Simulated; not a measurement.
# Carriers in TiO2 (Anatase)

Aim: where do the bands of TiO2 (Anatase) have their extrema, how heavy are electrons and holes, and what Seebeck coefficient follows?

Main program and level: unnamed code; DFT PBEsol, scalar-relativistic, plane waves, PAW; PAW set soft_1.

The experiments to compare with:

“Part I: determination of a structure/property transformation mechanism responsible for changes in the point of zero change of anatase titania with decreasing particle size” (2024, pmc:11477903) reports for TiO2, anatase, by UV-VIS-NIR reflection spectroscopy (commercial powder, mean particle diameter 143 nm, hand pressed, 300 K): band gap (indirect optical gap from reflection cut-off wavelength, 143 nm …) 3.261 eV [Gap from reflection cut-off wavelength, not a Tauc fit; hand-pressed powder; same powder …].

Report form: the programs' logs are mostly left out.

### 1. Starting point

It takes space group I4_1/amd (No. 141, tetragonal). Conventional cell: a = 3.784 Å, b = 3.784 Å, c = 9.515 Å, α = 90.00°, β = 90.00°, γ = 90.00°. Nearest to Ti lie 6 O at 1.93 to 1.98 Å. O has 3 Ti at 1.93 to 1.98 Å nearest. Farther neighbours and most contacts between anions are not listed.

### 2. A first look on a coarse mesh

A cheap first run: it tells metal from semiconductor and sets the mesh and the occupations of what follows.

The input, input.yaml:

```yaml
crystal:
  lattice:
    - [-1.8921, 1.8921, 4.7573]
    - [1.8921, -1.8921, 4.7573]
    - [1.8921, 1.8921, -4.7573]
  atoms:
    - { symbol: Ti, position: [0.0, 0.0, 0.0] }
    - { symbol: Ti, position: [0.75, 0.25, 0.5] }
    - { symbol: O, position: [0.2081, 0.2081, 0.0] }
    - { symbol: O, position: [0.9581, 0.4581, 0.5] }
    - { symbol: O, position: [0.5419, 0.0419, 0.5] }
    - { symbol: O, position: [0.7919, 0.7919, 0.0] }
kpoints:
  mp_grid: { grid: [6, 6, 6] }
hamiltonian:
  xc: pbesol
  pseudopotentials: { kind: paw, paw: { folder: soft_1 }, xc_functional: pbe }
scf:
  occupations: { method: gaussian, width: 0.1 }
output:
  forces: true
  stress: true
  eigenvalues: true
basis:
  ecutwfc: 600.0
```

The run is started by

```bash
dft run input.yaml --threads 4 --pin off --max-ram 16384MiB --backend cpu --events-out ev --progress --plain --runs-dir out
```

Wall time 1.2 s (4 threads of Arm Neoverse V2, shared host); peak memory 0.43 GiB; 4.4 s of CPU time.

Numbers from this step:

```yaml
free_energy: -7199.7692 eV
pressure: -0.9972 GPa
energy_per_atom: -1199.9615 eV
volume_per_atom: 11.35 Å³/atom
vbm_k: 0, 0, -0.5
cbm_k: 0, 0, 0
gap_on_the_ground_state_mesh: 2.123 eV
direct_gap_on_the_ground_state_mesh: 2.431 eV
```

The cell starts near rest (-1.0 GPa), and the mesh shows a gap of 2.12 eV.

### 3. Relaxation

Gaps and masses hang on the geometry, which is therefore relaxed at this level first.

input.yaml, the sections that differ from step 2:

```yaml
kpoints:
  mp_grid: { grid: [8, 8, 8] }
scf:
  occupations: { method: gaussian, width: 0.02 }
output:
  forces: true
  stress: true
  eigenvalues: true
  write_density: true
  write_potential: true
  elf: true
  volumetric_format: npy
relax:
  adjacent_minimum: "off"
  f_tol: 0.005
  max_steps: 80
  cell: { stress_tol: 0.05 }
# crystal, hamiltonian, basis: as in step 2
```

It took 15 s on 4 threads; peak memory 0.56 GiB; 59 s of CPU time.

The steps of the relaxation:

```csv
step,energy less that of the first step (eV),largest force component (eV/Å),pressure (GPa),volume (Å³)
1,0.0000,0.0088,-1.00,68.13
2,-0.0012,0.0056,-0.33,67.94
3,-0.0018,0.0057,0.12,67.83
4,-0.0019,0.0006,0.10,67.85
5,-0.0019,0.0001,0.00,67.90
6*,-0.0019,0.0001,0.00,67.90
```

Relaxation steps marked * repeat the geometry before them on a plane-wave basis chosen anew for their cell, so energy and pressure can jump there.

Forces are held to the 16 operations that the run works with; a distortion that breaks them can't arise in this run.

```csv
"conventional cell, symmetrised",before,after,change
a (Å),3.784,3.770,-0.4 %
b (Å),3.784,3.770,-0.4 %
c (Å),9.515,9.555,+0.4 %
volume (Å³/atom),11.35,11.32,-0.3 %
```

Numbers from this step:

| Item | Value |
| --- | --- |
| free energy | -7199.7710 eV |
| pressure | -8.60e-4 GPa |
| energy per atom | -1199.9618 eV |
| volume per atom | 11.32 Å³/atom |
| VBM k | 0, 0, 0.375 |
| gap on the ground-state mesh | 2.152 eV |
| direct gap on the ground-state mesh | 2.444 eV |

Electrostatic potential energy in the ac plane of the conventional cell at fractional y = 0.000, with atoms of Ti and O within 0.2 Å of it. With pseudopotentials it is smooth inside the atoms' cores, unlike the true potential.

Ten even steps from '_' (-36 eV) to '@' (14 eV), each cell a mean:
```
____..++**::____..==##--..__
::--++####--..__..++%%**==::
**##%%%%%%##++++**%%%%%%####
::==##%%%%**++++**##%%%%**--
__..==##++::..__..--****::__
__::++**--________..==**--..
**##%%##--..______..++%%%%**
@@@@@@%%**==::::--++##%%@@@@
@@@@@@@@%%%%##**##%%%%@@@@@@
@@@@@@@@%%**--::==##@@@@@@@@
@@@@@@@@##::____..==@@@@@@@@
@@@@@@@@%%==..__::++@@@@@@@@
@@@@@@@@@@%%##**##@@@@@@@@@@
@@@@@@@@@@@@@@@@@@@@@@@@@@@@
@@@@@@@@@@@@@@@@@@@@@@@@@@@@
@@@@@@@@@@@@@@@@@@@@@@@@@@@@
@@@@@@@@@@@@@@@@@@@@@@@@@@@@
--++%%@@@@@@@@@@@@@@@@@@**==
__..==@@@@@@@@@@@@@@@@##--__
__::++@@@@@@@@@@@@@@@@%%--..
++**%%@@@@@@@@@@@@@@@@@@##++
++**##%%@@@@@@@@@@@@%%%%**++
__..--**%%@@@@@@@@%%%%++::..
____..==##**==--++####--____
```
Columns run along a (3.8 Å; values clipped at the 3rd and 97th percentile), rows up along c (9.6 Å), edges of the conventional cell, whose origin can differ from the input's. Atoms in or near the plane, at fractional coordinates: Ti at (0.00, 0.00), Ti at (0.50, 0.75), O at (0.00, 0.21), O at (0.50, 0.96), O at (0.50, 0.54), O at (0.00, 0.79).

ELF in the ac plane of the conventional cell at fractional y = 0.000, with atoms of Ti and O within 0.2 Å of it. It is the smooth field of the valence electrons, not physical close to the nuclei.

Values, 24 rows by 14 columns, each cell a mean:
```
0.69 0.69 0.52 0.25 0.60 0.77 0.58 0.45 0.69 0.77 0.40 0.33 0.63 0.71
0.55 0.42 0.22 0.19 0.61 0.77 0.66 0.57 0.71 0.74 0.42 0.15 0.29 0.49
0.42 0.37 0.24 0.15 0.33 0.56 0.66 0.68 0.63 0.48 0.22 0.18 0.30 0.40
0.73 0.74 0.64 0.31 0.12 0.21 0.33 0.36 0.28 0.16 0.16 0.47 0.69 0.73
0.45 0.68 0.77 0.43 0.22 0.44 0.63 0.67 0.58 0.33 0.21 0.64 0.76 0.57
0.61 0.74 0.74 0.34 0.40 0.69 0.69 0.64 0.72 0.62 0.26 0.54 0.79 0.70
0.79 0.75 0.55 0.18 0.36 0.68 0.72 0.69 0.72 0.59 0.21 0.31 0.67 0.78
0.49 0.40 0.22 0.07 0.14 0.35 0.51 0.54 0.46 0.27 0.08 0.11 0.29 0.45
0.10 0.08 0.07 0.14 0.28 0.38 0.43 0.43 0.41 0.35 0.22 0.09 0.06 0.09
0.01 0.03 0.15 0.43 0.67 0.75 0.74 0.74 0.76 0.74 0.59 0.29 0.08 0.02
0.01 0.04 0.21 0.57 0.77 0.78 0.58 0.45 0.69 0.80 0.71 0.41 0.12 0.02
0.01 0.03 0.15 0.50 0.75 0.80 0.69 0.61 0.74 0.79 0.67 0.34 0.08 0.01
0.01 0.01 0.06 0.26 0.55 0.72 0.77 0.78 0.76 0.66 0.44 0.16 0.03 0.01
0.01 0.01 0.02 0.07 0.21 0.37 0.48 0.51 0.45 0.32 0.14 0.04 0.01 0.01
0.02 0.02 0.01 0.01 0.03 0.06 0.09 0.10 0.08 0.05 0.02 0.01 0.02 0.02
0.23 0.19 0.12 0.04 0.02 0.01 0.01 0.01 0.01 0.01 0.02 0.08 0.16 0.22
0.66 0.61 0.48 0.25 0.07 0.02 0.01 0.01 0.01 0.03 0.13 0.35 0.54 0.64
0.77 0.79 0.75 0.56 0.23 0.05 0.01 0.01 0.02 0.10 0.38 0.66 0.77 0.78
0.47 0.69 0.80 0.70 0.38 0.10 0.01 0.01 0.03 0.19 0.54 0.77 0.78 0.59
0.58 0.72 0.79 0.69 0.39 0.11 0.02 0.01 0.04 0.20 0.54 0.76 0.79 0.67
0.69 0.67 0.61 0.45 0.21 0.06 0.03 0.02 0.03 0.09 0.31 0.54 0.64 0.68
0.35 0.31 0.21 0.11 0.08 0.13 0.20 0.22 0.16 0.09 0.07 0.15 0.26 0.35
0.68 0.62 0.41 0.12 0.19 0.47 0.63 0.67 0.59 0.35 0.10 0.23 0.51 0.65
0.63 0.73 0.65 0.25 0.41 0.74 0.79 0.78 0.79 0.66 0.24 0.41 0.71 0.69
```
Columns run along a (3.8 Å), rows up along c (9.6 Å), edges of the conventional cell, whose origin can differ from the input's. Atoms in or near the plane, at fractional coordinates: Ti at (0.00, 0.00), Ti at (0.50, 0.75), O at (0.00, 0.21), O at (0.50, 0.96), O at (0.50, 0.54), O at (0.00, 0.79).

Valence density in the ac plane of the conventional cell at fractional y = 0.000, with atoms of Ti and O within 0.2 Å of it. It is the smooth field of the valence electrons, not physical close to the nuclei.

Ten even steps from '0' (0 e/Å³) to '9' (11 e/Å³), each cell a mean:
```
85201256410137
21000245310001
00000011100000
21000000000012
64100134210125
53101489730024
10001378520001
00000012100000
00000000000000
00000122100000
00000256410000
00000245310000
00000011000000
00000000000000
00000000000000
00000000000000
00000000000000
21000000000012
64100000000025
53100000000024
11000000000001
00000000000000
43100000000013
97300122100148
```
Columns run along a (3.8 Å), rows up along c (9.6 Å), edges of the conventional cell, whose origin can differ from the input's. Atoms in or near the plane, at fractional coordinates: Ti at (0.00, 0.00), Ti at (0.50, 0.75), O at (0.00, 0.21), O at (0.50, 0.96), O at (0.50, 0.54), O at (0.00, 0.79).

### 4. Tight relaxation

The runs that follow take small differences, which need a base closer to rest than an ordinary relaxation gives.

The input, input.yaml:

```yaml
crystal:
  lattice:
    - [-1.8849165651, 1.8849165651, 4.7776328936]
    - [1.8849165651, -1.8849165651, 4.7776328936]
    - [1.8849165651, 1.8849165651, -4.7776328936]
  atoms:
    - { symbol: Ti, position: [0.0, 0.0, 0.0] }
    - { symbol: Ti, position: [0.75, 0.25, 0.5] }
    - { symbol: O, position: [0.2074839608, 0.2074839608, 0.0] }
    - { symbol: O, position: [0.9574839608, 0.4574839608, 0.5] }
    - { symbol: O, position: [0.5425160392, 0.0425160392, 0.5] }
    - { symbol: O, position: [0.7925160392, 0.7925160392, 0.0] }
kpoints:
  mp_grid: { grid: [8, 8, 8] }
hamiltonian:
  xc: pbesol
  pseudopotentials: { kind: paw, paw: { folder: soft_1 }, xc_functional: pbe }
scf:
  occupations: { method: fixed }
output:
  forces: true
  stress: true
  eigenvalues: true
basis:
  ecutwfc: 600.0
relax:
  adjacent_minimum: "off"
  f_tol: 0.001
  max_steps: 60
  cell: { stress_tol: 0.01 }
```

Wall time 5.3 s (4 threads); peak memory 0.51 GiB; 20 s of CPU time.

Little changed from the start: no atom moved by 0.005 Å and no cell edge by 0.1 %.

This step gave:

- pressure: -8.66e-4 GPa

### 5. Band mesh and path

A mesh of 12×12×12 points at fixed density shows where the extrema lie and feeds the interpolation.

input.yaml, the sections that differ from step 4:

```yaml
kpoints:
  mp_grid: { grid: [8, 8, 8] }
  band_path:
    path:
      - [[0.0, 0.0, 0.0], [0.0, 0.0, 0.5], [0.25, 0.25, 0.25], [0.0, 0.5, 0.0], [0.0, 0.0, 0.0], [0.5, 0.5, -0.5], [0.28891336, 0.71108664, -0.28891336]]
      - [[-0.28891336, 0.28891336, 0.28891336], [0.0, 0.0, 0.0]]
      - [[0.0, 0.0, 0.5], [-0.07782672, 0.07782672, 0.5]]
      - [[0.5, 0.5, -0.07782672], [0.5, 0.5, -0.5]]
    npoints: 8
scf:
  occupations: { method: gaussian, width: 0.01 }
  n_extra_bands: 12
output:
  eigenvalues: true
  boltztrap: { nscf_kmesh: [12, 12, 12] }
checkpoint:
  read: start.run
  write: ck
  compress: false
  write_wavefunctions: false
  write_every: 100000
# crystal, hamiltonian, basis: as in step 4
# relax: removed
```

It took 6.8 s on 4 threads; peak memory 0.56 GiB.

This step gave:

```
free energy : -7199.7711 eV
```

Electronic bands along the path, in eV, zero at the Fermi level of the run; v1 is the highest filled band, c1 the lowest empty one:

```csv
point,v4,v3,v2,v1,c1,c2,c3,c4
Γ,-1.81,-1.81,-1.51,-1.51,1.08,1.82,3.03,3.03
halfway,-2.85,-2.02,-1.63,-1.27,1.94,2.12,2.52,2.73
X,-3.13,-3.13,-1.09,-1.09,2.32,2.32,2.81,2.81
halfway,-2.87,-2.87,-1.18,-1.18,2.40,2.40,2.75,2.75
P,-2.66,-2.66,-1.29,-1.29,2.56,2.56,2.59,2.59
halfway,-2.96,-2.01,-1.64,-1.39,2.14,2.25,2.66,2.70
N,-3.02,-2.00,-1.87,-1.68,2.23,2.56,2.57,2.65
halfway,-2.41,-1.85,-1.82,-1.54,1.95,2.23,2.33,2.59
Γ,-1.81,-1.81,-1.51,-1.51,1.08,1.82,3.03,3.03
halfway,-2.11,-2.11,-1.26,-1.26,1.18,1.71,2.84,2.84
M,-2.30,-2.30,-1.15,-1.15,1.44,1.44,2.78,2.78
halfway,-2.36,-1.74,-1.64,-1.59,1.71,2.20,2.42,2.52
S,-2.24,-1.98,-1.95,-1.85,2.21,2.48,2.57,2.60
jump to S0,-2.24,-1.98,-1.95,-1.85,2.21,2.48,2.57,2.60
halfway,-2.55,-1.97,-1.86,-1.59,2.10,2.32,2.33,2.62
Γ,-1.81,-1.81,-1.51,-1.51,1.08,1.82,3.03,3.03
jump to X,-3.13,-3.13,-1.09,-1.09,2.32,2.32,2.81,2.81
halfway,-3.08,-3.08,-1.09,-1.09,2.31,2.31,2.80,2.80
R,-2.96,-2.96,-1.12,-1.12,2.29,2.29,2.76,2.76
jump to G,-2.96,-2.96,-1.12,-1.12,2.29,2.29,2.76,2.76
halfway,-2.12,-2.12,-1.56,-1.56,2.04,2.04,2.52,2.52
M,-2.30,-2.30,-1.15,-1.15,1.44,1.44,2.78,2.78
```

The path shows an indirect gap of 2.11 eV (valence top between Γ and X, conduction bottom at Γ). The least direct gap is 2.44 eV.

### 6. Search between mesh points

An extremum need not lie on a mesh point. Small steps around each candidate give slope and curvature, and a Newton step moves towards the true extremum.

input.yaml, the sections that differ from step 5:

```yaml
kpoints:
  mp_grid: { grid: [8, 8, 8] }
output:
  eigenvalues: true
  eigenstates:
    kpoints:
      - [0.0, 0.0, 0.416666667]
      - [-0.022396109, 0.022396109, 0.439062776]
      - [0.022396109, -0.022396109, 0.439062776]
      - [0.056766643, 0.056766643, 0.359900023]
      - [0.0, 0.0, 0.448339548]
      - [-0.031672881, 0.031672881, 0.416666667]
      - [0.024303638, 0.055976519, 0.392363029]
      - [-0.055976519, -0.024303638, 0.472643186]
      - [0.055976519, 0.024303638, 0.392363029]
      - [-0.024303638, -0.055976519, 0.472643186]
      - [0.022396109, -0.022396109, 0.394270558]
      - [-0.022396109, 0.022396109, 0.394270558]
      - [-0.056766643, -0.056766643, 0.47343331]
      - [0.0, 0.0, 0.384993786]
      - [0.031672881, -0.031672881, 0.416666667]
      - [-0.024303638, -0.055976519, 0.440970305]
      - [0.055976519, 0.024303638, 0.360690148]
      - [-0.055976519, -0.024303638, 0.440970305]
      - [0.024303638, 0.055976519, 0.360690148]
# crystal, hamiltonian, scf, basis, checkpoint: as in step 5
```

Wall time 2.3 s (4 threads); peak memory 0.5 GiB; 8.6 s of CPU time.

### 7. Search between mesh points

input.yaml, the sections that differ from step 6:

```yaml
output:
  eigenvalues: true
  eigenstates:
    kpoints:
      - [0.0, 0.0, 0.436648831]
      - [-0.00746537, 0.00746537, 0.444114201]
      - [0.00746537, -0.00746537, 0.444114201]
      - [0.018922214, 0.018922214, 0.417726617]
      - [0.0, 0.0, 0.447206458]
      - [-0.010557627, 0.010557627, 0.436648831]
      - [0.008101213, 0.01865884, 0.428547618]
      - [-0.01865884, -0.008101213, 0.455307671]
      - [0.01865884, 0.008101213, 0.428547618]
      - [-0.008101213, -0.01865884, 0.455307671]
      - [0.00746537, -0.00746537, 0.429183461]
      - [-0.00746537, 0.00746537, 0.429183461]
      - [-0.018922214, -0.018922214, 0.455571045]
      - [0.0, 0.0, 0.426091204]
      - [0.010557627, -0.010557627, 0.436648831]
      - [-0.008101213, -0.01865884, 0.444750044]
      - [0.01865884, 0.008101213, 0.417989991]
      - [-0.01865884, -0.008101213, 0.444750044]
      - [0.008101213, 0.01865884, 0.417989991]
# crystal, kpoints, hamiltonian, scf, basis, checkpoint: as in step 6
```

Elapsed: 2.3 s, on 4 threads; peak memory 0.5 GiB.

### 8. Effective masses

Central differences along 13 directions give the curvature at each extremum. Two step lengths are used, which the caption names.

input.yaml, the sections that differ from step 7:

```yaml
output:
  eigenvalues: true
  eigenstates:
    kpoints:
      - [0.0, 0.0, 0.0]
      - [-0.00239995, 0.00239995, 0.00239995]
      - [0.00239995, -0.00239995, 0.00239995]
      - [0.006083071, 0.006083071, -0.006083071]
      - [0.0, 0.0, 0.003394042]
      - [-0.003394042, 0.003394042, 0.0]
      - [0.00260436, 0.005998402, -0.00260436]
      - [-0.005998402, -0.00260436, 0.005998402]
      [... 151 more points cut here ...]
# crystal, kpoints, hamiltonian, scf, basis, checkpoint: as in step 7
```

Elapsed: 6.1 s, on 4 threads; peak memory 0.56 GiB; 23 s of CPU time.

Numbers from this step:

* gap: 2.110 eV
* least direct gap at the extrema: 2.582 eV

Principal masses from central differences at 0.008 and 0.03 1/Å; none where several bands meet, where no mass tensor could be fitted or where the gap at the point is too small for a parabola. Band extrema:

```csv
band,point,k1,k2,k3,valleys in the zone,degeneracy,E - E_VBM (eV),direct gap there (eV),m1 (m_e),m2 (m_e),m3 (m_e),DOS mass of one valley (m_e),conductivity mass (m_e),non-parabolicity (1/eV)
conduction,Γ,0,0,0,1,1,2.11,2.582,0.392,0.392,3.86,0.841,0.56,-
valence,Γ-X 0.87,0,0,0.4357,4,1,0,3.235,0.9,1.72,2.27,1.52,1.41,-
valence,M,-0.5,-0.5,-0.5,1,2,-0.1112,2.582,-,-,-,-,-,-
```

Cartesian directions of the cell. Directional masses, by row:

```csv
band,point,branch from the edge,offset from the edge (eV),m along 100 (m_e),m along 010 (m_e),m along 001 (m_e),m along 110 (m_e),m along 101 (m_e),m along 011 (m_e),m along 111 (m_e)
conduction,Γ,1,0,0.392,0.392,3.83,0.392,0.713,0.713,0.56
valence,Γ-X 0.87,1,0,1.96,1.96,0.899,1.72,1.23,1.23,1.32
valence,M,1,0,0.643,0.643,3.45,0.604,1.08,1.08,0.852
valence,M,2,0,0.572,0.572,3.45,0.604,0.984,0.984,0.819
```

Band alignment, in eV, zero at the valence-band maximum:

```csv
,energy (eV)
conduction Γ,2.11
valence Γ-X 0.87,0.00
valence M,-0.11
valence M,-0.11
```

The refined gap is 2.110 eV, 42 meV under the value on the ground-state mesh, which misses an extremum.

(Continued in part 2 of 2.)

[Launcher and loader lines and one remark on files are left out of these logs.]

[Logs are printed without paths, hosts, clocks, repeated set-up lines and the standing remarks that a program may print on its own settings, such as how far it seeks lower states.]

[Hosts, paths, dates, database ids (printed as entryN), source tags and the programs' standing remarks are cut or masked in the printed files.]
